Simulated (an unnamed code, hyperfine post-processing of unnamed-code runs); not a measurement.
## Hyperfine shifts in CrPO4 from spin-polarised DFT

Aim: the shifts that the unpaired electrons of Cr give to the NMR lines of 31P and 17O in CrPO4 at 340 K.

Main program and level: unnamed code; DFT, r2SCAN, plane-wave PAW, default files (PAW set soft_2), collinear spin, scalar-relativistic.

This is a report of a sequence of runs, with most program output left out.

In doubt: where a d or f shell is part filled, a hybrid can land on a higher state (unnamed code), so the values of those runs are not to be relied on.

## 1. The starting structure

The structure is orthorhombic, space group Cmcm (No. 63). Conventional cell: a = 5.165 Å, b = 7.781 Å, c = 6.143 Å, α = 90.00°, β = 90.00°, γ = 90.00°. Nearest to Cr lie 6 O at 1.93 to 2.03 Å. Nearest to P lie 4 O at 1.51 to 1.58 Å. Nearest to O lie 1 P at 1.51 Å and 1 Cr at 1.93 Å. O has 1 P at 1.58 Å and 2 Cr at 2.03 Å nearest. Farther neighbours and most contacts between anions are not listed.

The cell is a computed entry of the Materials Project; it need not be the form that is stable at ambient conditions. The atoms were relaxed beforehand at this level of theory at fixed cell, with all moments parallel.

## 2. All moments parallel

The hyperfine field is read from the state with all Cr moments parallel, which stands for the saturated paramagnet.

input.yaml reads:

```yaml
crystal:
  lattice:
    - [2.582305568, -3.8905659435, 0.0]
    - [2.582305568, 3.8905659435, 0.0]
    - [0.0, 0.0, 6.14279562]
  atoms:
    - { symbol: Cr, position: [0.0, 0.0, 0.5], spin: 3.0 }
    - { symbol: Cr, position: [0.0, 0.0, 0.0], spin: 3.0 }
    - { symbol: P, position: [0.3494925747, 0.6505074253, 0.25] }
    - { symbol: P, position: [0.6505074253, 0.3494925747, 0.75] }
    - { symbol: O, position: [0.2456368127, 0.7543631873, 0.0432551461] }
    - { symbol: O, position: [0.7543631873, 0.2456368127, 0.5432551461] }
    - { symbol: O, position: [0.7543631873, 0.2456368127, 0.9567448539] }
    - { symbol: O, position: [0.2456368127, 0.7543631873, 0.4567448539] }
    - { symbol: O, position: [0.7160444027, 0.7763181162, 0.25] }
    - { symbol: O, position: [0.2839555973, 0.2236818838, 0.75] }
    - { symbol: O, position: [0.7763181162, 0.7160444027, 0.75] }
    - { symbol: O, position: [0.2236818838, 0.2839555973, 0.25] }
magnetization:
  spin_polarized: true
kpoints:
  mp_grid: { grid: [6, 6, 4] }
scf:
  lower_state_search: "off"
  occupations: { method: fermi_dirac, width: 0.02 }
hamiltonian:
  xc: r2scan
output:
  efg:
    contact_densities: true
    quadrupole_moments_barn: { Cr: -0.15, O: -0.02558 }
  forces: false
  write_density: true
  write_potential: true
  elf: true
  volumetric_format: npy
```

Started as:

```
$ dft run input.yaml --threads 4 --pin off --max-ram 8192MiB --backend cpu --events-out ev --progress --plain --runs-dir out
```

It took 29 s on 4 threads of Arm Neoverse V2, shared host; peak memory 1.1 GiB.

The cell holds 6.00 μB on 2 Cr, so S = 1.50. The contact field is B = (2μ₀/3) μB ρ_s, 7.769 T for 1 e/Å³, and A_iso = γB/(2πS) sums over all ions. The valence part leaves out the polarisation of the shells that the files keep in the core (H has none; for Li and Na most or all inner electrons count as valence):

```csv
site,atom,atoms in cell,links to Cr,field (T),valence part (T),A_iso (MHz)
P,3,2,6 Cr through links of 126 to 130° (6),3.57,3.40,41.0
O(1),5,4,bonded to 1 Cr at 1.93 Å,0.244,0.616,-0.939
O(2),9,4,bonded to 2 Cr at 2.03 Å,-0.245,-0.168,0.942
```

Spin density in the bc plane of the conventional cell at fractional x = 0.000, with atoms of Cr and P and O within 0.2 Å of it.

Values in e/Å³, 9 rows by 16 columns, each cell a mean:
```
1.9 0.3 0.0 0.0 0.0 0.0 0.0 0.0 0.0 0.0 0.0 0.0 0.0 0.0 0.2 1.5
0.1 0.1 0.0 0.0 0.0 0.0 0.0 0.0 0.0 0.0 0.0 0.0 0.0 0.0 0.0 0.1
0.1 0.0 0.0 0.0 0.0 0.0 0.0 0.0 0.0 0.0 0.0 0.0 0.0 0.0 0.0 0.0
1.2 0.2 0.0 0.0 0.0 0.0 0.0 0.0 0.0 0.0 0.0 0.0 0.0 0.0 0.2 0.9
3.1 0.5 0.0 0.0 0.0 0.0 0.0 0.0 0.0 0.0 0.0 0.0 0.0 0.0 0.1 2.1
0.6 0.2 0.0 0.0 0.0 0.0 0.0 0.0 0.0 0.0 0.0 0.0 0.0 0.0 0.1 0.5
0.0 0.0 0.0 0.0 0.0 0.0 0.0 0.0 0.0 0.0 0.0 0.0 0.0 0.0 0.0 0.0
0.3 0.1 0.0 0.0 0.0 0.0 0.0 0.0 0.0 0.0 0.0 0.0 0.0 0.0 0.1 0.3
2.6 0.6 0.0 0.0 0.0 0.0 0.0 0.0 0.0 0.0 0.0 0.0 0.0 0.0 0.1 1.8
```
Columns run along b (7.8 Å), rows up along c (6.1 Å), edges of the conventional cell, whose origin can differ from the input's. Atoms in or near the plane, at fractional coordinates: Cr at (0.00, 0.50), Cr at (0.00, 0.00), P at (0.65, 0.25), P at (0.35, 0.75), O at (0.75, 0.04), O at (0.25, 0.54), O at (0.25, 0.96), O at (0.75, 0.46).

## 3. One ion reversed at a time

Above the ordering point the moments are not free: their couplings set the Weiss constant, which scales every shift. Reversing one ion measures these couplings, and shows at once how much of each shift that ion sends.

Edit input.yaml of step 2 so:

```diff
@@ -6,4 +6,4 @@
   atoms:
-    - { symbol: Cr, position: [0.0, 0.0, 0.5], spin: 3.0 }
-    - { symbol: Cr, position: [0.0, 0.0, 0.0], spin: 3.0 }
+    - { symbol: Cr, position: [0.0, 0.0, 0.5], spin: -2.4 }
+    - { symbol: Cr, position: [0.0, 0.0, 0.0], spin: 2.4 }
     - { symbol: P, position: [0.3494925747, 0.6505074253, 0.25] }
@@ -32,5 +32 @@
   forces: false
-  write_density: true
-  write_potential: true
-  elf: true
-  volumetric_format: npy
```

The job ended after 32 s (4 threads; peak memory 1.1 GiB; 2.1 min of CPU time).

The parallel state has -12840.6487 eV at zero smearing. Each flip reverses one ion with all its periodic images. It gives an energy and, by half the change of the contact field, the share of that set of ions in each shift at 340 K (ppm; atoms of one site can get unlike shares):

```csv
atom reversed,energy (eV),change (meV),P,O(1),O(2)
Cr1,-12840.6709,-22.2,5870,83 / 720,-403
```

In mean-field theory Θ = ΔE (S + 1) / (6 S k_B): Θ = -72 K. Couplings between an ion and its own images are missing, but in this cell they lie beyond the nearest magnetic neighbours. Θ = 0 is used for the shifts.

## 4. Cost against result

Spin transfer to the ligands hangs on how far the functional delocalises the open shell, so other levels show how much the fields depend on it.

Contact fields (T) with all moments parallel; times on 4 threads of Arm Neoverse V2, shared host. HSE06 ran on a 4×4×3 mesh, against 6×6×4 for the first row. Each level takes the cutoff that its files ask for.

```csv
level,moment (μB),time,P,O(1),O(2)
r2SCAN,6.00,29 s,3.57,0.244,-0.245
PBEsol,6.00,13 s,4.00,-0.278,-1.07
r2SCAN +U Cr 2 eV,6.00,32 s,3.17,-0.125,-0.675
HSE06 (in doubt),6.00,48 s,2.85,-0.437,-1.32
```

## 5. From fields to shifts

The shift is δ = B · g μB (S + 1) / (3 k_B (T − Θ)) with g = 2; at 340 K and Θ = 0 K one tesla gives 3293 ppm. The anisotropy is a sum over point dipoles on the Cr ions, scaled alike; on atoms bound to Cr, spin in their own p shell adds an anisotropy that this leaves out.

```csv
site,nucleus,δ_iso (ppm),with the calculated Θ,reduced anisotropy (ppm),asymmetry
P,31P,11700,9700,-369,0.45
O(1),17O,803,664,2390,0.05
O(2),17O,-806,-666,-2030,0.37
```

The reduced anisotropy is δ_zz − δ_iso, with zz the principal value farthest from δ_iso. The Weiss constant adds its own doubt: exchange couplings from semilocal functionals can miss even their sign, and a Θ lower by 100 K would lower every shift by 23 %.

31P MAS at 11.7 T (201.8 MHz), 60 kHz, 340 K; contact and dipolar shift alone, no orbital or quadrupolar part; lines under 1.5 % of the strongest are left out. NMR lines, with heights relative to the strongest:

```csv
position (ppm),label,intensity
11152.1,P -2,2.7
11449.4,P -1,10
11746.7,P centre,100
12043.9,P +1,14
```

17O MAS at 11.7 T (67.6 MHz), 60 kHz, 340 K; contact and dipolar shift alone, no orbital or quadrupolar part; lines under 1.5 % of the strongest are left out. Lines of the NMR spectrum (strongest = 100):

```csv
position (ppm),label,intensity
-3470.2,O(2) -3,2.9
-2582.1,O(2) -2,18
-1694.0,O(2) -1,33
-972.8,O(1) -2,10
-805.9,O(2) centre,100
-84.7,O(1) -1,72
82.3,O(2) +1,60
803.4,O(1) centre,79
970.4,O(2) +2,7.5
1691.6,O(1) +1,29
2579.7,O(1) +2,24
3467.8,O(1) +3,4.8
```

## 6. A run that failed

One trial run was spoilt on purpose (a misspelt key).

Edit input.yaml of step 3 so:

```diff
@@ -6,4 +6,4 @@
   atoms:
-    - { symbol: Cr, position: [0.0, 0.0, 0.5], spin: -2.4 }
-    - { symbol: Cr, position: [0.0, 0.0, 0.0], spin: 2.4 }
+    - { symbol: Cr, position: [0.0, 0.0, 0.5], spin: 3.0 }
+    - { symbol: Cr, position: [0.0, 0.0, 0.0], spin: 3.0 }
     - { symbol: P, position: [0.3494925747, 0.6505074253, 0.25] }
@@ -24,3 +24,4 @@
   lower_state_search: "off"
-  occupations: { method: fermi_dirac, width: 0.02 }
+  Occupations: { method: fermi_dirac, width: 0.02 }
+  max_iter: 60
 hamiltonian:
@@ -31,2 +32,2 @@
     quadrupole_moments_barn: { Cr: -0.15, O: -0.02558 }
-  forces: false
+  forces: true
```

Wall time 0.02 s (4 threads); peak memory 0.022 GiB.

The program refused it. It gives no fields.

## 7. Results

* spin of Cr: 1.50
* Weiss constant, mean field (rough, not used): -72 K
* 31P contact shift at 340 K, Θ = 0 K: 11700 ppm
* 17O contact shift at 340 K, Θ = 0 K: 803, -806 ppm

At 340 K the Cr moments shift 31P on P by 11700 ppm, 17O on O(1) by 803 ppm and 17O on O(2) by -806 ppm, scaled with a pure Curie law. No measured Weiss constant is at hand, and the one from single flips is too rough to scale with, so the shifts are given for a pure Curie law; each 30 K of Θ would move them by about 9 %. The calculated Θ of -72 K would multiply them by 0.83. Over the levels shown that keep the moment and carry no mark, the field at P runs from 3.17 T (r2SCAN +U Cr 2 eV) to 4.00 T (PBEsol); among the sites in the table it changes sign at O(1). On O(1) the levels differ even in sign, so neither size nor sign of that shift is settled. 1 further run of this session (trial settings, or flips that did not finish) is not shown. All this holds only well above the ordering temperature and the strongest exchange, neither of which is computed. The orbital (chemical) shift and the pseudocontact shift from g anisotropy are not included. For anions bound to the magnetic ion the point-dipole anisotropy lacks the spin in their own p orbitals, and their lines are broad and relax fast. On O(1) and O(2) total and valence fields differ by over a quarter of the total (by up to 1.5 times the total); that core part hangs on the functional and on the program's treatment of the cores, and where it exceeds the total neither size nor sign of the shift is settled. The dipole sum is for a spherical crystallite; bulk susceptibility, which broadens real lines, and quadrupolar couplings are left out.

[Logs are printed without paths, hosts, clocks, repeated set-up lines and the standing remarks that a program may print on its own settings, such as how far it seeks lower states.]

[Hosts, paths, dates, database ids (printed as entryN), source tags and the programs' standing remarks are cut or masked in the printed files.]
